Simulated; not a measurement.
**B_i (4-fold void) (+3) in a 80-atom cell of MgB2C2 (Pnnm)**

Aim: the structure, spin and electronic states of B_i (4-fold void) in MgB2C2 (Pnnm) with charge +3. The model is a cell of 80 host atoms with 1 B put in.

Calculated with an electronic-structure code; plane-wave PAW DFT, LDA; relaxation and single points of a defect supercell at fixed charge in a uniform background.

**1. The structure**

The cell holds 81 atoms: 16 Mg, 33 B and 32 C. Its edges and angles: a = 8.421 Å, b = 8.421 Å, c = 10.981 Å, α = 90.0°, β = 90.0°, γ = 66.0°. It derives from MgB2C2 (space group Pnnm). Nearest the centre at fractional (0.250, 0.750, 0.647): B81 at 0.00 Å, B69 at 2.04 Å, B71 at 2.04 Å, C54 at 2.04 Å, C56 at 2.04 Å, B49 at 2.35 Å, B51 at 2.35 Å, C77 at 2.48 Å. The cell carries charge +3.

Coordinates:

```xyz
81
Lattice="4.5840 7.0641 0.0000 -4.5840 7.0641 0.0000 0.0000 0.0000 10.9814" Properties=species:S:1:pos:R:3 pbc="T T T"
Mg   -2.2920    3.5321    1.3727
Mg    2.2920    3.5321    1.3727
Mg    0.0000    0.0000    0.0000
Mg    0.0000    7.0641    0.0000
B    -0.5270    5.1508    1.3727
B    -0.5270   12.2149    1.3727
B     0.5270    1.9133    1.3727
B     0.5270    8.9775    1.3727
B    -1.7649    8.6829    0.0000
B     2.8190    8.6829    0.0000
B    -2.8190    5.4454    0.0000
B     1.7649    5.4454    0.0000
C    -0.9923    1.5575    1.3727
C    -0.9923    8.6217    1.3727
C     0.9923    5.5066    1.3727
C     0.9923   12.5707    1.3727
C    -1.2996    5.0896    0.0000
C     3.2843    5.0896    0.0000
C    -3.2843    9.0387    0.0000
C     1.2996    9.0387    0.0000
Mg   -2.2920    3.5321    4.1180
Mg    2.2920    3.5321    4.1180
Mg    0.0000    0.0000    2.7454
Mg    0.0000    7.0641    2.7454
B    -0.5270    5.1508    4.1180
B    -0.5270   12.2149    4.1180
B     0.5270    1.9133    4.1180
B     0.5270    8.9775    4.1180
B    -1.7649    8.6829    2.7454
B     2.8190    8.6829    2.7454
B    -2.8190    5.4454    2.7454
B     1.7649    5.4454    2.7454
C    -0.9923    1.5575    4.1180
C    -0.9923    8.6217    4.1180
C     0.9923    5.5066    4.1180
C     0.9923   12.5707    4.1180
C    -1.2996    5.0896    2.7454
C     3.2843    5.0896    2.7454
C    -3.2843    9.0387    2.7454
C     1.2996    9.0387    2.7454
Mg   -2.2920    3.5321    6.8634
Mg    2.2920    3.5321    6.8634
Mg    0.0000    0.0000    5.4907
Mg    0.0000    7.0641    5.4907
B    -0.5270    5.1508    6.8634
B    -0.5270   12.2149    6.8634
B     0.5270    1.9133    6.8634
B     0.5270    8.9775    6.8634
B    -1.7649    8.6829    5.4907
B     2.8190    8.6829    5.4907
B    -2.8190    5.4454    5.4907
B     1.7649    5.4454    5.4907
C    -0.9923    1.5575    6.8634
C    -0.9923    8.6217    6.8634
C     0.9923    5.5066    6.8634
C     0.9923   12.5707    6.8634
C    -1.2996    5.0896    5.4907
C     3.2843    5.0896    5.4907
C    -3.2843    9.0387    5.4907
C     1.2996    9.0387    5.4907
Mg   -2.2920    3.5321    9.6087
Mg    2.2920    3.5321    9.6087
Mg    0.0000    0.0000    8.2361
Mg    0.0000    7.0641    8.2361
B    -0.5270    5.1508    9.6087
B    -0.5270   12.2149    9.6087
B     0.5270    1.9133    9.6087
B     0.5270    8.9775    9.6087
B    -1.7649    8.6829    8.2361
B     2.8190    8.6829    8.2361
B    -2.8190    5.4454    8.2361
B     1.7649    5.4454    8.2361
C    -0.9923    1.5575    9.6087
C    -0.9923    8.6217    9.6087
C     0.9923    5.5066    9.6087
C     0.9923   12.5707    9.6087
C    -1.2996    5.0896    8.2361
C     3.2843    5.0896    8.2361
C    -3.2843    9.0387    8.2361
C     1.2996    9.0387    8.2361
B    -2.2920    7.0641    7.1078
```

Screening for the image-charge correction: ε∞ = (10.44, 6.47, 9.40), ε0 = (15.65, 10.18, 13.20), computed on the host (DFPT, LDA).

The cell's shortest repeat is 8.4 Å.

**2. Relaxing the atoms, LDA**

Each atom starts 0.08 Å or so off its site in a random direction: a symmetric start keeps its symmetry, and would miss off-centre moves and Jahn–Teller distortions. Forces are taken at one point at (¼, ¼, ¼). The cell holds 3 electrons fewer than the neutral one, with a uniform background that keeps it neutral on the whole.

File qp3.relax/input.yaml:

```yaml
crystal:
  lattice:
    - [4.58395364, 7.06414118, 0.0]
    - [-4.58395364, 7.06414118, 0.0]
    - [0.0, 0.0, 2.74535537]
  atoms:
    - { symbol: Mg, position: [0.0, 0.5, 0.5] }
    - { symbol: Mg, position: [0.5, 0.0, 0.5] }
    - { symbol: Mg, position: [0.0, 0.0, 0.0] }
    - { symbol: Mg, position: [0.5, 0.5, 0.0] }
    - { symbol: B, position: [0.30708737, 0.42206067, 0.5] }
    - { symbol: B, position: [0.80708737, 0.92206067, 0.5] }
    - { symbol: B, position: [0.19291263, 0.07793933, 0.5] }
    - { symbol: B, position: [0.69291263, 0.57793933, 0.5] }
    - { symbol: B, position: [0.42206067, 0.80708737, 0.0] }
    - { symbol: B, position: [0.92206067, 0.30708737, 0.0] }
    - { symbol: B, position: [0.07793933, 0.69291263, 0.0] }
    - { symbol: B, position: [0.57793933, 0.19291263, 0.0] }
    - { symbol: C, position: [0.00200226, 0.21848368, 0.5] }
    - { symbol: C, position: [0.50200226, 0.71848368, 0.5] }
    - { symbol: C, position: [0.49799774, 0.28151632, 0.5] }
    - { symbol: C, position: [0.99799774, 0.78151632, 0.5] }
    - { symbol: C, position: [0.21848368, 0.50200226, 0.0] }
    - { symbol: C, position: [0.71848368, 0.00200226, 0.0] }
    - { symbol: C, position: [0.28151632, 0.99799774, 0.0] }
    - { symbol: C, position: [0.78151632, 0.49799774, 0.0] }
  supercell: [1, 1, 4]
  defects: [{ interstitial: { symbol: B, position: [0.25, 0.75, 0.647256] } }]
total_charge: 3
basis:
  ecutwfc: 420
  xc_grid: 2
hamiltonian:
  xc: lda
kpoints:
  mp_grid: { grid: [1, 1, 1], shift: [0.25, 0.25, 0.25] }
scf:
  occupations: { method: fixed }
  max_iter: 80
output:
  forces: true
  charged_corrections: { epsilon: [10.44, 6.47, 9.4], static_epsilon: [15.65, 10.18, 13.2] }
relax:
  f_tol: 0.02
  max_steps: 80
  random_displacement: { amplitude: 0.08, seed: 6108 }
checkpoint:
  write: "../qp3.relax.run"
  compress: false
  write_wavefunctions: true
  write_every: 100000
```

The run is started by

```bash
$ dft run input.yaml --threads 4 --pin off --max-ram 6594MiB --backend cpu --events-out ev --progress --plain --runs-dir out
```

Numbers of over 12 decimals in the logs are rounded to 6 here.

Log:

```text
[... repeated set-up lines and file paths are left out, and long positions are rounded to six places ...]
Engine: dft, aarch64-unknown-linux-gnu
Pseudopotentials: kind: paw
Pseudopotential: Mg, paw, valence charge 10, recommended cutoff 420 eV (normal), Mg.paw
Pseudopotential: B, paw, valence charge 3, recommended cutoff 420 eV (normal), B.paw
Pseudopotential: C, paw, valence charge 4, recommended cutoff 420 eV (normal), C.paw
Functional definition: SPW92
  exchange = slater_x
  correlation = pw_c
Crystal: 81 atoms, lattice volume = 711.194 Å³
Basis set: ecut = 420 eV, 13849 PW (Γ), exchange–correlation on 120×120×150 points (8 copies of the dense FFT grid, shifted against one another)
Bands: 273, of which v1, the nominal top of the filled ones, is band 192 counted from 1 (191 counted from 0)
Symmetry: 1 space group operations
k-points: 1
Non-local potential: Mg, projectors of the file, l = 0: 3, l = 1: 2, l = 2: 1
Non-local potential: B, projectors of the file, l = 0: 2, l = 1: 2, l = 2: 1
Non-local potential: C, projectors of the file, l = 0: 2, l = 1: 2, l = 2: 1
PAW form: soft (Blöchl's): semilocal exchange-correlation on the pseudo side does not see the compensation charge
PAW frozen core: Mg, regenerated for the run's functional, and the local potential with it (the file was generated under x = pbe(κ = 0.804, μ = 0.219515), c = pbe(β = 0.066725))
PAW frozen core: B, regenerated for the run's functional, and the local potential with it (the file was generated under x = pbe(κ = 0.804, μ = 0.219515), c = pbe(β = 0.066725))
PAW frozen core: C, regenerated for the run's functional, and the local potential with it (the file was generated under x = pbe(κ = 0.804, μ = 0.219515), c = pbe(β = 0.066725))
PAW one-centre angular grid: Mg, 110 points (default); XC on 64 Gauss nodes
PAW one-centre angular grid: B, 110 points (default); XC on 64 Gauss nodes
PAW one-centre angular grid: C, 110 points (default); XC on 64 Gauss nodes
Initial density: superposition of atomic densities (neutral atoms scaled as one to the charged cell's electrons: chi_scale 0, normalization atom), corrected by the library's trained network
Initial wavefunctions: pseudopotential atomic-orbital guess
Functional: x = slater, c = lda
SCF iter   1: F=—  HF=-43171.547237 eV  |F-HF|=—  |Δ(HF+E_count)|=         —  Δρ=1.76e-2  dr2=5.06e0  ethr=1.77e-3  ⟨swp⟩=5.0  Hψ=838  notcnv=0  defer=79
preconditioner: auto → Resta (q_TF=auto, 2.462 Å⁻¹)  ε∞=4.3  [insulator: Δε(μ)=0.186 eV  Ē_g=12.340 eV  n_scr=190 (ndim 8)  ℏωp=22.3 eV  f_vac=0.004  ε∞_Penn≈4.3]
SCF iter   2: F=—  HF=-43171.291205 eV  |F-HF|=—  |Δ(HF+E_count)|=   2.56e-1  Δρ=1.33e-2  dr2=4.90e0  ethr=1.32e-3  ⟨swp⟩=2.0  Hψ=286  notcnv=0  defer=78
SCF iter   3: F=—  HF=-43170.740263 eV  |F-HF|=—  |Δ(HF+E_count)|=   5.51e-1  Δρ=6.42e-3  dr2=3.51e-1  ethr=1.28e-3  ⟨swp⟩=2.0  Hψ=213  notcnv=0  defer=79
SCF iter   4: F=—  HF=-43170.642196 eV  |F-HF|=—  |Δ(HF+E_count)|=   9.81e-2  Δρ=6.08e-3  dr2=1.07e0  ethr=9.15e-5  ⟨swp⟩=3.0  Hψ=475  notcnv=0  defer=79
SCF iter   5: F=—  HF=-43170.604876 eV  |F-HF|=—  |Δ(HF+E_count)|=   3.73e-2  Δρ=3.09e-3  dr2=2.66e-1  ethr=9.15e-5  ⟨swp⟩=2.0  Hψ=253  notcnv=0  defer=79
SCF iter   6: F=—  HF=-43170.590418 eV  |F-HF|=—  |Δ(HF+E_count)|=   1.45e-2  Δρ=4.58e-4  dr2=2.45e-3  ethr=6.93e-5  ⟨swp⟩=2.0  Hψ=202  notcnv=0  defer=76
SCF iter   7: F=—  HF=-43170.590256 eV  |F-HF|=—  |Δ(HF+E_count)|=   1.62e-4  Δρ=2.77e-4  dr2=1.11e-3  ethr=6.39e-7  ⟨swp⟩=2.0  Hψ=370  notcnv=0  defer=75
SCF iter   8: F=—  HF=-43170.590149 eV  |F-HF|=—  |Δ(HF+E_count)|=   1.06e-4  Δρ=7.99e-5  dr2=8.26e-5  ethr=2.88e-7  ⟨swp⟩=2.0  Hψ=217  notcnv=0  defer=75
SCF iter   9: F=-43170.590146 eV  HF=-43170.590147 eV  |F-HF|=9.04e-7  |Δ(HF+E_count)|=   2.80e-6  Δρ=2.81e-5  dr2=6.17e-6  ethr=2.60e-9  ⟨swp⟩=3.0  Hψ=850  notcnv=0
SCF 1 converged in 9 iterations: F = -43170.590146 eV  dr2 = 6.17e-6
  greatest PAW one-centre occupation: 1.000 electrons in one spin orbital (limit 2), on the Mg atom at site 21 (counted from 0), in its partial waves of l = 1
relax step   1: F+E_penalty+E_count = -43170.59014572 eV  Δ(F+E_penalty+E_count) = +0.000e0 eV  max|allowed force component| = 5.889e0 eV/Å  Δτ_max = 0.0000 Å  (9 SCF iters, dr2 threshold 1.00e-5 eV, accepted)
[... the SCF cycles and remarks between the steps are left out from here to the last step ...]
relax step   2: F+E_penalty+E_count = -43176.17010828 eV  Δ(F+E_penalty+E_count) = -5.580e0 eV  max|allowed force component| = 2.673e0 eV/Å  Δτ_max = 0.1240 Å  (8 SCF iters, dr2 threshold 1.00e-4 eV, accepted)
relax step   3: F+E_penalty+E_count = -43178.57199019 eV  Δ(F+E_penalty+E_count) = -2.402e0 eV  max|allowed force component| = 1.887e0 eV/Å  Δτ_max = 0.1608 Å  (6 SCF iters, dr2 threshold 1.00e-4 eV, accepted)
relax step   4: F+E_penalty+E_count = -43179.33728204 eV  Δ(F+E_penalty+E_count) = -7.653e-1 eV  max|allowed force component| = 1.019e0 eV/Å  Δτ_max = 0.2000 Å  (5 SCF iters, dr2 threshold 1.00e-4 eV, accepted)
relax step   5: F+E_penalty+E_count = -43179.72242615 eV  Δ(F+E_penalty+E_count) = -3.851e-1 eV  max|allowed force component| = 1.238e0 eV/Å  Δτ_max = 0.1905 Å  (5 SCF iters, dr2 threshold 1.00e-4 eV, accepted)
relax step   6: F+E_penalty+E_count = -43179.99542790 eV  Δ(F+E_penalty+E_count) = -2.730e-1 eV  max|allowed force component| = 6.926e-1 eV/Å  Δτ_max = 0.2000 Å  (5 SCF iters, dr2 threshold 1.00e-4 eV, accepted)
relax step   7: F+E_penalty+E_count = -43180.15154150 eV  Δ(F+E_penalty+E_count) = -1.561e-1 eV  max|allowed force component| = 3.926e-1 eV/Å  Δτ_max = 0.2000 Å  (5 SCF iters, dr2 threshold 1.00e-4 eV, accepted)
relax step   8: F+E_penalty+E_count = -43180.15808508 eV  Δ(F+E_penalty+E_count) = -6.544e-3 eV  max|allowed force component| = 7.427e-1 eV/Å  Δτ_max = 0.1330 Å  (5 SCF iters, dr2 threshold 4.82e-5 eV, accepted)
relax step   9: F+E_penalty+E_count = -43180.21267473 eV  Δ(F+E_penalty+E_count) = -5.459e-2 eV  max|allowed force component| = 2.293e-1 eV/Å  Δτ_max = 0.1868 Å  (5 SCF iters, dr2 threshold 1.00e-4 eV, accepted)
relax step  10: F+E_penalty+E_count = -43180.22883345 eV  Δ(F+E_penalty+E_count) = -1.616e-2 eV  max|allowed force component| = 9.046e-2 eV/Å  Δτ_max = 0.0318 Å  (5 SCF iters, dr2 threshold 5.01e-6 eV, accepted)
relax step  11: F+E_penalty+E_count = -43180.23244747 eV  Δ(F+E_penalty+E_count) = -3.614e-3 eV  max|allowed force component| = 1.017e-1 eV/Å  Δτ_max = 0.0274 Å  (5 SCF iters, dr2 threshold 7.80e-7 eV, accepted)
relax step  12: F+E_penalty+E_count = -43180.23522584 eV  Δ(F+E_penalty+E_count) = -2.778e-3 eV  max|allowed force component| = 3.423e-2 eV/Å  Δτ_max = 0.0198 Å  (5 SCF iters, dr2 threshold 1.61e-6 eV, accepted)
relax step  13: F+E_penalty+E_count = -43180.23359412 eV  Δ(F+E_penalty+E_count) = +1.632e-3 eV  max|allowed force component| = 5.032e-2 eV/Å  Δτ_max = 0.0273 Å  (6 SCF iters, rejected (line search))
SCF iter   1: F=—  HF=-43180.238465 eV  |F-HF|=—  |Δ(HF+E_count)|=         —  Δρ=1.10e-3  dr2=8.72e-3  ethr=2.10e-5  ⟨swp⟩=5.0  Hψ=472  notcnv=0  defer=79
SCF iter   2: F=—  HF=-43180.236213 eV  |F-HF|=—  |Δ(HF+E_count)|=   2.25e-3  Δρ=5.32e-4  dr2=1.54e-3  ethr=2.27e-6  ⟨swp⟩=2.0  Hψ=282  notcnv=0  defer=79
SCF iter   3: F=—  HF=-43180.235743 eV  |F-HF|=—  |Δ(HF+E_count)|=   4.70e-4  Δρ=9.51e-5  dr2=5.70e-5  ethr=4.01e-7  ⟨swp⟩=2.0  Hψ=377  notcnv=0  defer=76
SCF iter   4: F=—  HF=-43180.235712 eV  |F-HF|=—  |Δ(HF+E_count)|=   3.12e-5  Δρ=2.52e-5  dr2=3.56e-6  ethr=1.48e-8  ⟨swp⟩=2.0  Hψ=377  notcnv=0  defer=76
SCF iter   5: F=—  HF=-43180.235712 eV  |F-HF|=—  |Δ(HF+E_count)|=   2.50e-7  Δρ=6.22e-6  dr2=4.34e-7  ethr=9.28e-10  ⟨swp⟩=2.0  Hψ=377  notcnv=0  defer=76
SCF iter   6: F=-43180.235712 eV  HF=-43180.235712 eV  |F-HF|=4.65e-9  |Δ(HF+E_count)|=   6.50e-8  Δρ=1.66e-6  dr2=2.05e-8  ethr=2.60e-11  ⟨swp⟩=4.0  Hψ=789  notcnv=0
SCF 14 converged in 6 iterations: F = -43180.235712 eV  dr2 = 2.05e-8
relax step  14: F+E_penalty+E_count = -43180.23571165 eV  Δ(F+E_penalty+E_count) = -4.858e-4 eV  max|allowed force component| = 1.292e-2 eV/Å  Δτ_max = 0.0075 Å  (6 SCF iters, accepted)
NSCF: frozen V_eff on 1 k-points
the band table was solved once a step of the walk had ended and its energy, with any forces and stress, was formed, with the checks that follow a solve (1302 applications of the Hamiltonian). They found nothing against the state; [...]
SCF converged after 6 iterations
Free energy (F): -43180.235712 eV
Harris-Foulkes:  -43180.235712 eV  (|F-HF|=4.65e-9)
Internal energy: -43180.235712 eV  (E = F + TS)
E sigma→0 (E₀):  -43180.235712 eV
Fermi energy:    8.190336 eV
--- Per-component energies (eV) ---
  E_band       = -4764.693308
  E_kinetic    = 5758.397186
  E_local      = -29763.242890  (includes V_loc(G=0)·N_el)
  E_nonlocal   = 2831.868149
  E_hartree    = 10478.645001
  E_xc         = -3053.448600
  E_vxc        = -3767.613605  (∫ρ·V_xc dr)
  E_paw        = -9660.978792  (= ΣΔE_a)
  E_vpaw       = -781.392633  (= ΣTr[D̂ρ^β])
  E_aug_tail   = 0.000239  (compensation charges beyond the density's cutoff)
  E_ewald      = -19777.406847
  E_core_change = 5.930841  (= ΣΔE_core)
  E_smearing   = -0.000000  (= −TS)
  E_closure    = 0.000000  (closes the sum)
  E_deformation_potential = 51.876706  (in the stress; not in F)
  Σ components = -43180.235712   (vs F -43180.235712, Δ=0.00e0)
--- Forces (eV/Å), atoms counted from 1 ---
  atom   1  Mg     0.00129602     0.00055824     0.00013138
  atom   2  Mg    -0.00073679    -0.00299971     0.00000297
  [... 46 atoms left out ...]
  atom  49  B      0.00592559     0.00361428     0.00806700
  [... 1 atom left out ...]
  atom  51  B      0.00760755     0.00012781     0.01292344
  [... 2 atoms left out ...]
  atom  54  C     -0.00321218     0.00390243     0.00098598
  [... 1 atom left out ...]
  atom  56  C      0.00924665    -0.00211752    -0.00051472
  [... 7 atoms left out ...]
  atom  64  Mg     0.00154212     0.00213035    -0.00118179
  [... 4 atoms left out ...]
  atom  69  B      0.00605292     0.00440319    -0.00518480
  [... 1 atom left out ...]
  atom  71  B      0.00569505    -0.00055577    -0.01181985
  [... 5 atoms left out ...]
  atom  77  C     -0.00447735    -0.00479230     0.00232823
  [... 1 atom left out ...]
  atom  79  C     -0.00041443     0.00003481    -0.00059871
  [... 1 atom left out ...]
  atom  81  B     -0.00163955    -0.00024430     0.00192862
  max |Σ_I F_I| component: 3.29e-5 eV/Å
--- Charged-cell corrections in eV (Makov–Payne, q = +3.000 e, ε = [15.650, 10.180, 13.200]) ---
  F (periodic)     = -43180.235712  (uncorrected; the corrections below are reported, never added to it)
  E_corr1          = +1.571713  (monopole, q²α_M/2ε̄L, of the cell on which ε is isotropic)
  F Makov-Payne    = -43178.663999  (F + E_corr1; no measured alignment; for a localised charge, not one spread in a band: unchecked)
  no potential alignment in this run, which stands beside a crystal: run the host's input off dft write-host-input, and read the two finished runs by dft place-levels (neither reads a slab, a wire or a sheet, whose cell leaves a vacuum)
--- Band table (eV) ---
  k-point 0: bands = ["-66.5404", "-66.2159", "-66.1614", "-66.1528", [... 265 left out ...] "17.6533", "17.6907", "17.7097", "17.7864"]
--- Relaxed structure (14 steps of the walk, 13 accepted, 0 SCFs on fresh bases) ---
  F+E_penalty+E_count = -43180.23571165 eV   max|allowed force component| = 1.292e-2 eV/Å
  atoms:
    - { symbol: Mg, position: [0.001254, 0.504565, 0.124674] }
    - { symbol: Mg, position: [0.500942, -0.002612, 0.124540] }
    [... 46 atoms left out ...]
    - { symbol: B, position: [0.399264, 0.806467, 0.495524] }
    [... 1 atom left out ...]
    - { symbol: B, position: [0.084990, 0.697932, 0.496702] }
    [... 2 atoms left out ...]
    - { symbol: C, position: [0.439184, 0.699118, 0.624342] }
    [... 1 atom left out ...]
    - { symbol: C, position: [1.022068, 0.786559, 0.624681] }
    [... 7 atoms left out ...]
    - { symbol: Mg, position: [0.529888, 0.472247, 0.755983] }
    [... 4 atoms left out ...]
    - { symbol: B, position: [0.399363, 0.806262, 0.753321] }
    [... 1 atom left out ...]
    - { symbol: B, position: [0.084824, 0.698374, 0.752718] }
    [... 5 atoms left out ...]
    - { symbol: C, position: [0.233376, 0.510500, 0.745196] }
    [... 1 atom left out ...]
    - { symbol: C, position: [0.277625, 1.003132, 0.749117] }
    [... 1 atom left out ...]
    - { symbol: B, position: [0.269548, 0.642885, 0.625710] }
```

Elapsed: 2.2 min, on 4 threads of Arm Neoverse V1, shared host; peak memory 1.3 GiB.

The steps of the relaxation:

| step | energy less that of the first step (eV) | largest force component (eV/Å) |
| --- | --- | --- |
| 1 | 0.0000 | 5.8889 |
| 2 | -5.5800 | 2.6730 |
| 3 | -7.9818 | 1.8872 |
| 4 | -8.7471 | 1.0190 |
| 5 | -9.1323 | 1.2383 |
| 6 | -9.4053 | 0.6926 |
| 7 | -9.5614 | 0.3926 |
| 8 | -9.5679 | 0.7427 |
| 9 | -9.6225 | 0.2293 |
| 10 | -9.6387 | 0.0905 |
| 11 | -9.6423 | 0.1017 |
| 12 | -9.6451 | 0.0342 |
| 13 | -9.6434 | 0.0503 |
| 14 | -9.6456 | 0.0129 |

Relaxation step 13 was tried and not accepted.

The atoms that moved most (Å, from the sites as typed, ahead of the random displacement, the mean shift of all atoms taken out):

```csv
atom,dx,dy,dz,length
B81,0.577,-0.622,-0.229,0.878
C54,-0.203,-0.583,0.000,0.618
Mg64,0.260,0.012,0.073,0.271
Mg44,0.253,0.009,-0.066,0.262
C56,0.083,0.203,0.004,0.219
B69,-0.104,-0.169,0.044,0.203
B49,-0.106,-0.168,-0.042,0.203
C77,0.025,0.162,-0.045,0.170
```

The largest force component ends at 0.0129 eV/Å, within the tolerance of 0.02 eV/Å. The energy fell by 9.65 eV, counted from the randomly displaced start.

Neighbours of B81 at the end:

| atom | distance (Å) |
| --- | --- |
| C54 | 1.678 |
| C77 | 1.826 |
| B45 | 1.843 |
| C57 | 1.853 |
| C56 | 1.937 |
| B71 | 1.998 |
| B51 | 2.013 |
| B69 | 2.505 |
| Mg64 | 2.520 |
| B49 | 2.522 |
| Mg44 | 2.527 |

Among the atoms that came to bonding distance: B45–B81 1.84 Å (from 2.61).

[end of part 1 of 2]

[Logs are printed without paths, hosts, clocks, repeated set-up lines and the standing remarks that a program may print on its own settings, such as how far it seeks lower states.]

[Hosts, paths, dates, database ids (printed as entryN), source tags and the programs' standing remarks are cut or masked in the printed files.]

[A defect's name tells the site on which it was built; relaxed atoms can leave that site.]

[For some hosts the program warned that the k-mesh of the response run may be too coarse for force constants and the static dielectric constant; such warnings are not shown here.]
